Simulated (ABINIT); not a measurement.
# G0W0 from different semilocal starts over many crystals

Aim: G0W0 gaps on the whole mesh from different semilocal functionals at one cell.

Gaps and energies not marked as measured are computed: ABINIT 10.8.3, plane waves, norm-conserving files.

**1. Method**

Each crystal keeps its cell, mesh, bands, cutoff and plasmon pole; all points of the mesh are corrected. Each functional comes with its own norm-conserving files. The column «start» is the PBE gap.

One of the inputs, for SiO2 (Stishovite):

```
acell 3*1.0 Angstrom
rprim 
  4.177300000000 0.000000000000 0.000000000000
  0.000000000000 4.177300000000 0.000000000000
  0.000000000000 0.000000000000 2.665200000000
ntypat 2
znucl 14 8
natom 6
typat 1 1 2 2 2 2
xred 
  0.000000000000 0.000000000000 0.000000000000
  0.500000000000 0.500000000000 0.500000000000
  0.305900000000 0.305900000000 0.000000000000
  0.194100000000 0.805900000000 0.500000000000
  0.694100000000 0.694100000000 0.000000000000
  0.805900000000 0.194100000000 0.500000000000
pp_dirpath "pseudos"
pseudos "Si.upf, O.upf"
ecut 36
ngkpt 4 4 4
nshiftk 1
shiftk 0 0 0
kptopt 1
chksymbreak 0
istwfk *1
occopt 1
irdwfk 1
optdriver 4
nband 115
gwcalctyp 0
ecutsigx 36
symsigma 1
nkptgw 18
kptgw 
  0.0000000000 0.0000000000 0.0000000000
  0.2500000000 0.0000000000 0.0000000000
  0.5000000000 0.0000000000 0.0000000000
  0.2500000000 0.2500000000 0.0000000000
  0.5000000000 0.2500000000 0.0000000000
  0.5000000000 0.5000000000 0.0000000000
  0.0000000000 0.0000000000 0.2500000000
  0.2500000000 0.0000000000 0.2500000000
  0.5000000000 0.0000000000 0.2500000000
  0.2500000000 0.2500000000 0.2500000000
  0.5000000000 0.2500000000 0.2500000000
  0.5000000000 0.5000000000 0.2500000000
  0.0000000000 0.0000000000 0.5000000000
  0.2500000000 0.0000000000 0.5000000000
  0.5000000000 0.0000000000 0.5000000000
  0.2500000000 0.2500000000 0.5000000000
  0.5000000000 0.2500000000 0.5000000000
  0.5000000000 0.5000000000 0.5000000000
bdgw 
  5 22
  5 22
  5 22
  5 22
  5 22
  5 22
  5 22
  5 22
  5 22
  5 22
  5 22
  5 22
  5 22
  5 22
  5 22
  5 22
  5 22
  5 22
ecuteps 4.8
irdscr 1
ppmodel 1
indata_prefix "in"
outdata_prefix "out"
tmpdata_prefix "tmp"
```

**2. The crystals**

```tsv
crystal	space group	atoms	Å³/atom	start	mesh	bands	screening cutoff (eV)
SiO2 (Stishovite)	P4_2/mnm	6	7.8	PBE	4×4×4	115	130.6
SiC (Moissanite)	P6_3mc	12	10.4	PBE	3×3×1	289	130.6
SiC (F-43m)	F-43m	2	10.3	PBE	8×8×8	117	244.9
SiO2 (Quartz)	P3_121	9	12.6	PBE	3×3×2	201	106.1
Ga2O3 (R-3c)	R-3c	10	9.7	PBE	2×2×2	211	106.1
LiTaO3 (R3c)	R3c	10	10.6	PBE	2×2×2	199	106.1
```

**3. Gaps on the mesh**

In eV.

```tsv
crystal	start	G0W0@PBE	G0W0@LDA
SiO2 (Stishovite)	5.69	7.96	8.12
SiC (Moissanite)	2.81	3.44	3.55
SiC (F-43m)	1.36	2.11	2.25
SiO2 (Quartz)	6.04	8.55	8.74
Ga2O3 (R-3c)	2.96	4.22	4.61
LiTaO3 (R3c)	3.95	5.55	5.69
```

**4. Differences**

```tsv
treatment	crystals	mean change from G0W0@PBE (eV)	least	most	mean change (% of the gap)
G0W0@LDA	6	+0.19	+0.11	+0.40	+4
```

**5. Summary of results**

```
crystals         : 6
against G0W0@PBE : G0W0@LDA, +0.19 eV on average
```

**Reading.** At the start the gaps move from PBE by −0.09 eV (LDA) on average, after G0W0 by +0.19 eV. Relative to its gap, Ga2O3 (R-3c) responds most to G0W0@LDA: +0.40 eV on 4.22 eV. Since the files change with the functional, these differences hold a potential part and are no pure dependence on the start. For Ga2O3 and LiTaO3: the many-body steps are scalar-relativistic: spin-orbit coupling is not in them.

Wall times in the study that this comes from, which may hold more runs than are used here (ABINIT), on shared hosts:

| run | level | formula | atoms | k-mesh | cutoff | bands | screening cutoff | frequencies | hardware | runs | wall time |
| --- | --- | --- | --- | --- | --- | --- | --- | --- | --- | --- | --- |
| SCF | LDA | various | 2 to 10 | 4×4×4 to 8×8×8 | 36 Ha to 45 Ha | – | – | – | 4 MPI ranks of Arm Neoverse V1 | 4 | 4 s to 3.3 min each |
| bands | LDA | various | 2 to 10 | – | 36 Ha to 45 Ha | – | – | – | 4 MPI ranks of Arm Neoverse V1 | 4 | 3.9 s to 2.3 min each |
| states at fixed density | LDA | various | 2 to 10 | 2×2×2 to 8×8×8 | 36 Ha to 45 Ha | 125 to 231 | – | – | 4 MPI ranks of Arm Neoverse V1 | 4 | 23 s to 2.7 min each |
| screening | LDA | various | 2 to 10 | 2×2×2 to 8×8×8 | 36 Ha to 45 Ha | 117 to 211 | 3.9 Ha to 9 Ha | various | 4 MPI ranks of Arm Neoverse V1 | 7 | 87 s to 3.7 min each |
| G0W0 self-energy | LDA | various | 2 to 10 | 2×2×2 to 8×8×8 | 36 Ha to 45 Ha | 117 to 211 | 3.9 Ha to 9 Ha | plasmon pole; contour deformation | 4 MPI ranks of Arm Neoverse V1 | 7 | 76 s to 37 min each |
| SCF | PBE | LiTaO3 | 10 | 6×6×6 | 36 Ha | – | – | – | 4 MPI ranks of Arm Neoverse V1 | 1 | 3.3 min |
| bands | PBE | LiTaO3 | 10 | – | 36 Ha | – | – | – | 4 MPI ranks of Arm Neoverse V1 | 1 | 69 s |
| states at fixed density | PBE | LiTaO3 | 10 | 2×2×2 | 36 Ha | 217 | – | – | 4 MPI ranks of Arm Neoverse V1 | 1 | 89 s |
| screening | PBE | LiTaO3 | 10 | 2×2×2 | 36 Ha | 199 | 3.9 Ha | various | 4 MPI ranks of Arm Neoverse V1 | 2 | 83 to 93 s each |
| G0W0 self-energy | PBE | LiTaO3 | 10 | 2×2×2 | 36 Ha | 199 | 3.9 Ha | plasmon pole; contour deformation | 4 MPI ranks of Arm Neoverse V1 | 2 | 74 s to 1.9 min each |
| SCF | PBE | Ga2O3; SiO2; SiC | 2 to 12 | 4×4×4 to 8×8×8 | 36 Ha to 45 Ha | – | – | – | 8 MPI ranks of Arm Neoverse V2 | 4 | 2.5 to 71 s each |
| bands | PBE | Ga2O3; SiO2; SiC | 2 to 12 | – | 36 Ha to 45 Ha | – | – | – | 8 MPI ranks of Arm Neoverse V2 | 4 | 2.5 to 62 s each |
| states at fixed density | PBE | Ga2O3 | 10 | 2×2×2 | 45 Ha | 231 | – | – | 4 MPI ranks × 2 threads of Arm Neoverse V2 | 1 | 59 s |
| screening | PBE | Ga2O3; SiO2; SiC | 2 to 12 | 2×2×2 to 8×8×8 | 36 Ha to 45 Ha | 117 to 289 | 3.9 Ha to 9 Ha | various | 8 MPI ranks of Arm Neoverse V2 | 8 | 37 s to 2.7 min each |
| G0W0 self-energy | PBE | Ga2O3; SiO2; SiC | 2 to 12 | 2×2×2 to 8×8×8 | 36 Ha to 45 Ha | 117 to 289 | 3.9 Ha to 9 Ha | plasmon pole; contour deformation | 8 MPI ranks of Arm Neoverse V2 | 8 | 39 s to 15 min each |
| states at fixed density | PBE | SiO2 | 9 | 3×3×2 | 36 Ha | 221 | – | – | 6 MPI ranks of Arm Neoverse V2 | 1 | 71 s |
| states at fixed density | PBE | SiC | 2 | 8×8×8 | 37 Ha | 125 | – | – | 8 MPI ranks of Arm Neoverse V2 | 1 | 12 s |
| SCF | LDA | SiC; SiO2 | 6 to 12 | 6×6×2 to 6×6×8 | 36 Ha to 37 Ha | – | – | – | 4 MPI ranks of Arm Neoverse V2 | 2 | 30 to 42 s each |
| bands | LDA | SiC; SiO2 | 6 to 12 | – | 36 Ha to 37 Ha | – | – | – | 4 MPI ranks of Arm Neoverse V2 | 2 | 25 to 56 s each |
| states at fixed density | LDA | SiC | 12 | 3×3×1 | 37 Ha | 317 | – | – | 3 MPI ranks of Arm Neoverse V2 | 1 | 2.2 min |
| screening | LDA | SiC; SiO2 | 6 to 12 | 3×3×1 to 4×4×4 | 36 Ha to 37 Ha | 115 to 289 | 4.8 Ha | various | 4 MPI ranks of Arm Neoverse V2 | 4 | 66 to 95 s each |
| G0W0 self-energy | LDA | SiC; SiO2 | 6 to 12 | 3×3×1 to 4×4×4 | 36 Ha to 37 Ha | 115 to 289 | 4.8 Ha | plasmon pole; contour deformation | 4 MPI ranks of Arm Neoverse V2 | 4 | 1.7 to 5.6 min each |
| states at fixed density | PBE | SiC | 12 | 3×3×1 | 37 Ha | 317 | – | – | 3 MPI ranks × 2 threads of Arm Neoverse V2 | 1 | 93 s |
| SCF | PBE | SiO2 | 6 | 6×6×8 | 36 Ha | – | – | – | 8 MPI ranks of Arm Neoverse V1 | 1 | 23 s |
| bands | PBE | SiO2 | 6 | – | 36 Ha | – | – | – | 8 MPI ranks of Arm Neoverse V1 | 1 | 18 s |
| states at fixed density | PBE | SiO2 | 6 | 4×4×4 | 36 Ha | 123 | – | – | 8 MPI ranks of Arm Neoverse V1 | 1 | 86 s |
| screening | PBE | SiO2 | 6 | 4×4×4 | 36 Ha | 115 | 4.8 Ha | various | 8 MPI ranks of Arm Neoverse V1 | 2 | 49 to 70 s each |
| G0W0 self-energy | PBE | SiO2 | 6 | 4×4×4 | 36 Ha | 115 | 4.8 Ha | plasmon pole; contour deformation | 8 MPI ranks of Arm Neoverse V1 | 2 | 2.6 to 3.8 min each |
| states at fixed density | LDA | SiO2 | 6 | 4×4×4 | 36 Ha | 123 | – | – | 4 MPI ranks of Arm Neoverse V2 | 1 | 1.8 min |

Each time is that of one step. Some steps read the files of earlier runs, which need not all be listed here.

[Logs are printed without paths, hosts, clocks, repeated set-up lines and the standing remarks that a program may print on its own settings, such as how far it seeks lower states.]

[Left out beforehand: crystals with runaway screening, known faults of the files or negative or very small gaps, and measured values struck by readers.]

[Hosts, paths, dates, database ids (printed as entryN), source tags and the programs' standing remarks are cut or masked in the printed files.]
